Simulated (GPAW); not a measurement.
# Dielectric function and optical constants of AgCl (Chlorargyrite)

Aim: the dielectric function of AgCl (Chlorargyrite), and the optical constants that follow from it. The cell comes from an older database entry, whose edges can differ from later determinations, mostly by under a per cent.

Program: GPAW 26.7.0. Level of theory: DFT, PBE, plane-wave PAW (GPAW data sets), scalar-relativistic, RPA, optical limit. Results are calculated unless marked as measured.

The database entry behind the starting cell differs from later determinations by our own check (an axis about 1.4 % short against later determinations), so it need not match the best structure at ambient conditions.

### Step 1. The starting structure

It takes space group Fm-3m (No. 225, cubic). The conventional cell has a = 5.470 Å, b = 5.470 Å, c = 5.470 Å, α = 90.00°, β = 90.00°, γ = 90.00°. Nearest to Ag lie 6 Cl at 2.73 Å. Nearest to Cl lie 6 Ag at 2.73 Å. Farther neighbours and most contacts between anions are not listed.

### Step 2. Ground state

First the ground state: is it a metal or has it a gap?

This step: DFT, PBE, plane-wave PAW (GPAW data sets), scalar-relativistic, ground state (GPAW 26.7.0).

gs.py

```python
from ase import Atoms
from ase.dft.bandgap import bandgap
from gpaw import GPAW, PW, FermiDirac

atoms = Atoms(['Ag', 'Cl'],
              cell=[[0.000000000000, 2.735000000000, 2.735000000000],
                    [2.735000000000, 0.000000000000, 2.735000000000],
                    [2.735000000000, 2.735000000000, 0.000000000000]],
              scaled_positions=[[0.000000000000, 0.000000000000, 0.000000000000],
                                [0.500000000000, 0.500000000000, 0.500000000000]],
              pbc=[True, True, True])
atoms.calc = GPAW(mode=PW(500), xc='PBE', kpts={'size': (7, 7, 7), 'gamma': True},
                  occupations=FermiDirac(0.05), maxiter=150, txt='gs.txt')
print('energy (eV)', atoms.get_potential_energy())
print('Fermi level (eV)', atoms.calc.get_fermi_level())
print('valence electrons', atoms.calc.get_number_of_electrons())
print('gap (eV)', bandgap(atoms.calc, output=None)[0])
print('direct gap (eV)', bandgap(atoms.calc, direct=True, output=None)[0])
atoms.calc.write('gs.gpw')
```

Started as:

```
$ OMP_NUM_THREADS=1 python gs.py
```

Numbers of over 12 decimals in the logs are rounded to 6 here.

Output:

```text
__  _  _
 | _ |_)|_||  |
 |__||  | ||/\| - 26.7.0

Versions:
  Python: 3.12.14
  ASE:    3.29.0
  Numpy:  2.5.5
  Scipy:  1.18.1
  Libxc:  7.0.0

Input parameters:
  mode=PW(ecut=500.0),
  kpts=MonkhorstPack(size=(7, 7, 7), gamma=True),
  maxiter=150,
  occupations=Occupations(name='fermi-dirac', width=0.05, fixmagmom=False),
  xc=XC(name='PBE')

Diagonalizing LCAO Hamiltonian
Converting LCAO to pw mode

                Cl

       Ag

Atoms  # Å, Bohr magnetons
|   | symbol |        x |        y |        z |    initial magnetic moments |
| 0 |     Ag | 0.000000 | 0.000000 | 0.000000 | ( 0.0000,  0.0000,  0.0000) |
| 1 |     Cl | 2.735000 | 2.735000 | 2.735000 | ( 0.0000,  0.0000,  0.0000) |

Unit cell  # Å
| periodic |        x |        y |        z |  lengths |    angles |
|      yes | 0.000000 | 2.735000 | 2.735000 | 3.867874 | 60.000000 |
|      yes | 2.735000 | 0.000000 | 2.735000 | 3.867874 | 60.000000 |
|      yes | 2.735000 | 2.735000 | 0.000000 | 3.867874 | 60.000000 |

Number of symmetries: 48
Symmetry operations  # r_c * U_cc + t_c -> r_c
|    | kind |            matrix            |
|  0 |  σ   |  1, 0, 0,  1, 0,-1,  1,-1, 0 |
|  1 |  C2  |  1, 0, 0,  1,-1, 0,  1, 0,-1 |
|  2 |  E   |  1, 0, 0,  0, 1, 0,  0, 0, 1 |
|  3 |  σ   |  1, 0, 0,  0, 0, 1,  0, 1, 0 |
|  4 |  C4  |  1, 0,-1,  1, 0, 0,  1,-1, 0 |
|  5 |  S6  |  1, 0,-1,  1,-1, 0,  1, 0, 0 |
|  6 |  σ   |  1, 0,-1,  0, 1,-1,  0, 0,-1 |
|  7 |  C3  |  1, 0,-1,  0, 0,-1,  0, 1,-1 |
|  8 |  S6  |  1,-1, 0,  1, 0, 0,  1, 0,-1 |
|  9 |  C4  |  1,-1, 0,  1, 0,-1,  1, 0, 0 |
| 10 |  C3  |  1,-1, 0,  0,-1, 1,  0,-1, 0 |
| 11 |  σ   |  1,-1, 0,  0,-1, 0,  0,-1, 1 |
| 12 |  σ   |  0, 1, 0,  1, 0, 0,  0, 0, 1 |
| 13 |  C4  |  0, 1, 0,  0, 1,-1, -1, 1, 0 |
| 14 |  C3  |  0, 1, 0,  0, 0, 1,  1, 0, 0 |
| 15 |  S6  |  0, 1, 0, -1, 1, 0,  0, 1,-1 |
| 16 |  C2  |  0, 1,-1,  1, 0,-1,  0, 0,-1 |
| 17 |  σ   |  0, 1,-1,  0, 1, 0, -1, 1, 0 |
| 18 |  S4  |  0, 1,-1,  0, 0,-1,  1, 0,-1 |
| 19 |  C4  |  0, 1,-1, -1, 1, 0,  0, 1, 0 |
| 20 |  C3  |  0, 0, 1,  1, 0, 0,  0, 1, 0 |
| 21 |  σ   |  0, 0, 1,  0, 1, 0,  1, 0, 0 |
| 22 |  S6  |  0, 0, 1,  0,-1, 1, -1, 0, 1 |
| 23 |  C4  |  0, 0, 1, -1, 0, 1,  0,-1, 1 |
| 24 |  S4  |  0, 0,-1,  1, 0,-1,  0, 1,-1 |
| 25 |  C3  |  0, 0,-1,  0, 1,-1,  1, 0,-1 |
| 26 |  C2  |  0, 0,-1,  0,-1, 0, -1, 0, 0 |
| 27 |  S6  |  0, 0,-1, -1, 0, 0,  0,-1, 0 |
| 28 |  S4  |  0,-1, 1,  1,-1, 0,  0,-1, 0 |
| 29 |  C4  |  0,-1, 1,  0, 0, 1, -1, 0, 1 |
| 30 |  C2  |  0,-1, 1,  0,-1, 0,  1,-1, 0 |
| 31 |  σ   |  0,-1, 1, -1, 0, 1,  0, 0, 1 |
| 32 |  C3  |  0,-1, 0,  1,-1, 0,  0,-1, 1 |
| 33 |  S6  |  0,-1, 0,  0, 0,-1, -1, 0, 0 |
| 34 |  S4  |  0,-1, 0,  0,-1, 1,  1,-1, 0 |
| 35 |  C2  |  0,-1, 0, -1, 0, 0,  0, 0,-1 |
| 36 |  C2  | -1, 1, 0,  0, 1, 0,  0, 1,-1 |
| 37 |  S6  | -1, 1, 0,  0, 1,-1,  0, 1, 0 |
| 38 |  S4  | -1, 1, 0, -1, 0, 1, -1, 0, 0 |
| 39 |  C3  | -1, 1, 0, -1, 0, 0, -1, 0, 1 |
| 40 |  S6  | -1, 0, 1,  0, 0, 1,  0,-1, 1 |
| 41 |  C2  | -1, 0, 1,  0,-1, 1,  0, 0, 1 |
| 42 |  C3  | -1, 0, 1, -1, 1, 0, -1, 0, 0 |
| 43 |  S4  | -1, 0, 1, -1, 0, 0, -1, 1, 0 |
| 44 |  C2  | -1, 0, 0,  0, 0,-1,  0,-1, 0 |
| 45 |  i   | -1, 0, 0,  0,-1, 0,  0, 0,-1 |
| 46 |  σ   | -1, 0, 0, -1, 1, 0, -1, 0, 1 |
| 47 |  C2  | -1, 0, 0, -1, 0, 1, -1, 1, 0 |

BZ-sampling:
  Number of BZ points: 343
  Number of IBZ points: 20

  Monkhorst-Pack size: [7, 7, 7]
  Monkhorst-Pack shift: [0, 0, 0]

K-points  # in reciprocal-cell coordinates
|     |                                coordinates |     weight |
|   0 | (  0.00000000,   0.00000000,   0.00000000) | 0.00291545 |
|   1 | (  0.14285714,   0.14285714,   0.00000000) | 0.01749271 |
|   2 | (  0.14285714,   0.14285714,   0.14285714) | 0.02332362 |
|   3 | (  0.28571429,   0.14285714,   0.14285714) | 0.03498542 |
|   4 | (  0.28571429,   0.28571429,   0.00000000) | 0.01749271 |
|   5 | (  0.28571429,   0.28571429,   0.14285714) | 0.06997085 |
|   6 | (  0.28571429,   0.28571429,   0.28571429) | 0.02332362 |
|   7 | (  0.42857143,  -0.28571429,  -0.28571429) | 0.03498542 |
|   8 | (  0.42857143,   0.28571429,  -0.42857143) | 0.13994169 |
|   9 | (  0.42857143,   0.28571429,  -0.28571429) | 0.06997085 |
| ... |                                            |            |
|  19 | (  0.42857143,   0.42857143,   0.42857143) | 0.02332362 |

Plane wave coefficients: 1051
Cutoff: 500.0 eV

Spin-components: 1 (collinear spins)
Bands:           16
Projectors:      11
Spin-degeneracy: 2
Datatype:        complex128

Parallelization:
  kpt:    1
  domain: 1
  band:   1

Density:
  Valence electrons: 24.0
  Components: 1
  Grid points: [20 20 20]
  Charge: 0.0  # |e|

Potential:
  Grid points: [20 20 20]

species:
  Ag:
    name:    Silver
    id:
    Z:       47.0
    valence: 17
    core:    30
    charge:  0.0  # [|e|]
    compensation charges:
      type: gauss
      rc: 0.40  # [Å]
      lmax: 2
    cutoffs:
      filter: 2.35  # [Å]
      core: 2.19  # [Å]
    projectors
    | kind |    occ | energy [eV] | rcut [Å] |
    |   5s |  1.000 |      -4.401 |    1.286 |
    |   4p |  6.000 |     -58.577 |    1.328 |
    |   5p |  0.000 |      -0.738 |    1.328 |
    |   4d | 10.000 |      -7.446 |    1.180 |
    |    s |        |      22.811 |    1.286 |
    |    d |        |      19.766 |    1.180 |

    Using partial waves for Ag as LCAO basis

  Cl:
    name:    Chlorine
    id:
    Z:       17.0
    valence: 7
    core:    10
    charge:  0.0  # [|e|]
    compensation charges:
      type: gauss
      rc: 0.25  # [Å]
      lmax: 2
    cutoffs:
      filter: 1.40  # [Å]
      core: 1.49  # [Å]
    projectors
    | kind |    occ | energy [eV] | rcut [Å] |
    |   3s |  2.000 |     -20.689 |    0.794 |
    |   3p |  5.000 |      -8.594 |    0.794 |
    |    s |        |       6.523 |    0.794 |
    |    p |        |      18.617 |    0.794 |
    |    d |        |       0.000 |    0.794 |

    Using partial waves for Cl as LCAO basis

Reference energy: -157152.775749  # eV

eigensolver:
  PPCG
  Converge bands: occupied
  niter=2

density mixing:
  MSR1-Mixer
  Pratt-step length: 0.05
  Maximum mixing coefficient: 0.75
  Old densities: 10
  SVD Regularization: 0.005
  Good broyden scale: 1.0
  Trust region scale: 1.0
  Backstep threshold: 4.0
  History deletion threshold: 6.0
  Fourier metric: weight=20.0, sigma=0.015

occupation numbers:
  Fermi-Dirac:
    width: 0.0500  # eV

poisson solver:
  ecut: 4000.0  # eV

xc functional:
  name: PBE with 2 nearest neighbor stencil

convergence criteria:
- Maximum [total energy] change in last 3 cyles: 0.0005 eV / valence electron
- Maximum integral of absolute [dens]ity change: 0.0001 electrons / valence electron
- Maximum integral of absolute [eigenst]ate change: 4e-08 eV^2 / valence electron
maximum number of iterations: 150

SCF iterations
|iter     |      energy | eigst |  dens |
|iter:   1||   -5.602673 | -0.50 |       |
|iter:   2||   -5.575343 | -2.10 | -1.54 |
|iter:   3||   -5.455558 | -1.85 | -1.58 |
|iter:   4||   -5.454880 | -3.60 | -2.07 |
|iter:   5||   -5.454779c| -4.05 | -2.51 |
|iter:   6||   -5.454801c| -5.46 | -3.15 |
|iter:   7||   -5.454807c| -6.75 | -3.75 |
|iter:   8||   -5.454807c| -7.93c| -4.49c|

Converged in 8 steps
SCF loop duration: 3.381 s (0.423 s/step)
Energy contributions relative to reference atoms: (reference = -157152.775749)

Energy contributions:
  Kinetic:          13.442276
  Coulomb:         -12.477602
  Zero:              0.027465
  External:          0.000000
  Xc:               -6.446944
  Entropy:          -0.000002
  Spinorbit:         0.000000
  ----------------------------
  Free energy:      -5.454808
  Extrapolated:     -5.454807

dipole moment: (-16.666937, -16.666937, -16.666937)  # |e|*Ang

Fermi level: 5.074
Eigenvalues  # (at kpt = [0.000, 0.000, 0.000])
| band index |      eig [eV] | occ [0-2] |
|          0 |       -48.810 |     2.000 |
|        ... |               |           |
|          4 |         1.962 |     2.000 |
|          5 |         1.962 |     2.000 |
|          6 |         1.962 |     2.000 |
|          7 |         2.007 |     2.000 |
|          8 |         2.007 |     2.000 |
|          9 |         2.064 |     2.000 |
|         10 |         2.064 |     2.000 |
|         11 |         2.064 |     2.000 |
|         12 |         5.466 |     0.001 |
|         13 |        15.253 |     0.000 |
|         14 |        15.253 |     0.000 |
|         15 |        15.253 |     0.000 |

Gap: 0.965 eV
Transition (v -> c):
  (s=0, k=19, n=11, [0.43, 0.43, 0.43]) -> (s=0, k=0, n=12, [0.00, 0.00, 0.00])
Direct/indirect transitions are different
Direct gap: 3.373 eV
Transition at: (s=0, k=2, n=11, [0.14, 0.14, 0.14])

--- standard output ---
energy (eV) -5.454807
Fermi level (eV) 5.073821
valence electrons 24.0
gap (eV) 0.965006
direct gap (eV) 3.373004
```

It took 4.8 s on 1 thread of Arm Neoverse V2, shared host; peak memory 0.13 GiB.

This step gave:

```
energy                 : -5.455 eV
Fermi energy           : 5.074 eV
gap on the k-mesh      : 0.9650 eV
direct gap on the mesh : 3.373 eV
electrons              : 24
```

There is a gap, 0.97 eV on this mesh (points off the mesh can give less), so no carriers' term is needed.

### Step 3. Bands for the response

At the fixed density, many empty bands are solved on the mesh of the response, since the spectrum sums over them.

This step: DFT, PBE, plane-wave PAW (GPAW data sets), scalar-relativistic, bands at fixed density (GPAW 26.7.0).

nscf.py

```python
from ase.dft.bandgap import bandgap
from gpaw import GPAW, FermiDirac

calc = GPAW('gs.gpw').fixed_density(kpts={'size': (11, 11, 11), 'gamma': True}, nbands=39, convergence={'bands': 33},
                                    occupations=FermiDirac(0.001), txt='nscf.txt')
print('gap (eV)', bandgap(calc, output=None)[0])
print('direct gap (eV)', bandgap(calc, direct=True, output=None)[0])
print('top band over the Fermi level (eV)', min(calc.get_eigenvalues(kpt=k)[32] for k in range(len(calc.get_ibz_k_points()))) - calc.get_fermi_level())
calc.write('full.gpw', mode='all')
```

Started as:

```
$ OMP_NUM_THREADS=1 python nscf.py
```

Output:

```text
Diagonalizing LCAO Hamiltonian
Converting LCAO to pw mode
convergence criteria:
- Maximum integral of absolute [eigenst]ate change: 4e-08 eV^2 / valence electron
maximum number of iterations: 150

SCF iterations
|iter     |      energy | eigst |  dens |
|iter:   1||             | +3.27 |       |
|iter:   2||             | +1.59 |       |
|iter:   3||             | +0.45 |       |
|iter:   4||             | -0.62 |       |
|iter:   5||             | -1.61 |       |
|iter:   6||             | -2.56 |       |
|iter:   7||             | -3.53 |       |
|iter:   8||             | -4.42 |       |
|iter:   9||             | -5.36 |       |
|iter:  10||             | -6.23 |       |
|iter:  11||             | -7.05 |       |
|iter:  12||             | -7.52c|       |
SCF steps: 12
  __  _  _
 | _ |_)|_||  |
 |__||  | ||/\| - 26.7.0

Versions:
  Python: 3.12.14
  ASE:    3.29.0
  Numpy:  2.5.5
  Scipy:  1.18.1
  Libxc:  7.0.0

Input parameters:
  mode=PW(ecut=500.0),
  convergence={'bands': 33},
  gpts=array([20, 20, 20]),
  kpts=MonkhorstPack(size=(11, 11, 11), gamma=True),
  maxiter=150,
  nbands=39,
  occupations=Occupations(name='fermi-dirac', width=0.001, fixmagmom=False),
  parallel={},
  xc=XC(name='PBE')

--- standard output ---
gap (eV) 0.916154
direct gap (eV) 3.224438
top band over the Fermi level (eV) 30.150395
```

It took 33 s on 1 thread; peak memory 0.19 GiB.

Read-outs, printed or worked out from the files:

- gap on the k-mesh: 0.9162 eV
- direct gap on the mesh: 3.224 eV

### Step 4. Dielectric function, RPA

Transitions between filled and empty bands, summed over the zone, give the optical response, so mesh, band count and broadening shape it.

The induced potential is part of this response.

This step: DFT, PBE, plane-wave PAW (GPAW data sets), scalar-relativistic, RPA, optical limit (GPAW 26.7.0).

df.py

```python
from gpaw.response.df import DielectricFunction

df = DielectricFunction('full.gpw', frequencies={'type': 'nonlinear', 'domega0': 0.03, 'omega2': 8},
                        ecut=50,
                        eta=0.15,
                        nbands=33,
                        txt='df.txt')
for direction in ['x']:
    df.get_dielectric_function(xc='RPA', direction=direction, filename=f'df_{direction}.csv')
```

Started as:

```
$ OMP_NUM_THREADS=1 python df.py
```

Output:

```text
Using integrator: PointIntegrator
NonLinearFrequencyDescriptor(from 0.000 to 87.150 eV, 528 points)
Nonperiodic BCs:  [False False False]
Using integrator: PointIntegrator
NonLinearFrequencyDescriptor(from 0.000 to 87.150 eV, 528 points)
Nonperiodic BCs:  [False False False]

Calculating chi0 body with:
    Ground state adapter containing:
    Number of spins: 1
    Number of kpoints: 1331
    Number of irreducible kpoints: 56
    Number of completely occupied states: 12
    Number of partially occupied states: 12

    Linear response parametrization:
    q_c: [0.0, 0.0, 0.0]
    Number of frequency points: 528
    Planewave cutoff: 50.0
    Number of bands: 33
    Number of planewaves: 27
    Broadening (eta): 0.15

Integrating chi0 body.

Symmetries of q_c:
    Direct symmetries (Uq -> q): 48
    Indirect symmetries (TUq -> q): 0
In total 48 allowed symmetries.

56 groups of equivalent kpoints. 95.792637% reduction.

Integral kind: spectral function

Calculating chi0 optical extensions with:
    Ground state adapter containing:
    Number of spins: 1
    Number of kpoints: 1331
    Number of irreducible kpoints: 56
    Number of completely occupied states: 12
    Number of partially occupied states: 12

    Linear response parametrization:
    Number of frequency points: 528
    Planewave cutoff: 50.0
    Number of bands: 33
    Number of planewaves: 27
    Broadening (eta): 0.15
Integrating chi0 head and wings.

Symmetries of q_c:
    Direct symmetries (Uq -> q): 48
    Indirect symmetries (TUq -> q): 0
In total 48 allowed symmetries.

56 groups of equivalent kpoints. 95.792637% reduction.

Integral kind: spectral function wings
```

Run time: 5.9 s. Hardware: 1 thread; peak memory 0.24 GiB.

This step gave:

```
electronic dielectric constant ε∞, mean over x, y and z (by symmetry where fewer were run) : 4.903
main peak of Im epsilon, first axis                                                        : 4.742 eV
```

Some rows of df_x.csv (energy; Re and Im without local fields; Re and Im with them):

```text
0.000000, 5.255858, -0.000000, 4.903154, -0.000000
0.429336, 5.279539, 0.016768, 4.926001, 0.016184
0.878195, 5.357817, 0.036353, 5.001623, 0.035164
1.347938, 5.509481, 0.062411, 5.148593, 0.060616
1.840057, 5.773711, 0.103395, 5.406035, 0.101118
2.356191, 6.246677, 0.187450, 5.871043, 0.185467
2.898142, 7.276998, 0.528576, 6.899910, 0.534095
3.467895, 7.941458, 2.453385, 7.532272, 2.525808
4.067647, 7.258920, 4.224555, 6.643651, 4.343822
4.699832, 6.094950, 7.741139, 5.359140, 7.475662
5.367152, 1.679913, 5.559380, 1.167100, 5.342171
6.072622, 3.211484, 3.985686, 2.479760, 3.604314
6.819608, 2.197493, 3.113904, 1.611484, 2.757291
7.611886, 2.897869, 3.922997, 2.169102, 3.272455
8.453705, 2.077312, 5.253996, 1.791812, 4.210396
9.349861, 0.335483, 3.967558, 0.287561, 3.153005
10.305790, -0.364740, 4.061922, 0.057570, 3.219900
11.327680, 0.154412, 2.501433, 0.147435, 1.771142
12.422601, -0.847903, 2.687647, 0.174588, 2.192664
13.598673, -0.643348, 1.397166, -0.192304, 1.458025
```

[end of part 1 of 2]

[Machine, clock and banner lines and Python warnings are left out of the logs.]

[Logs are printed without paths, hosts, clocks, repeated set-up lines and the standing remarks that a program may print on its own settings, such as how far it seeks lower states.]

[Hosts, paths, dates, database ids (printed as entryN), source tags and the programs' standing remarks are cut or masked in the printed files.]
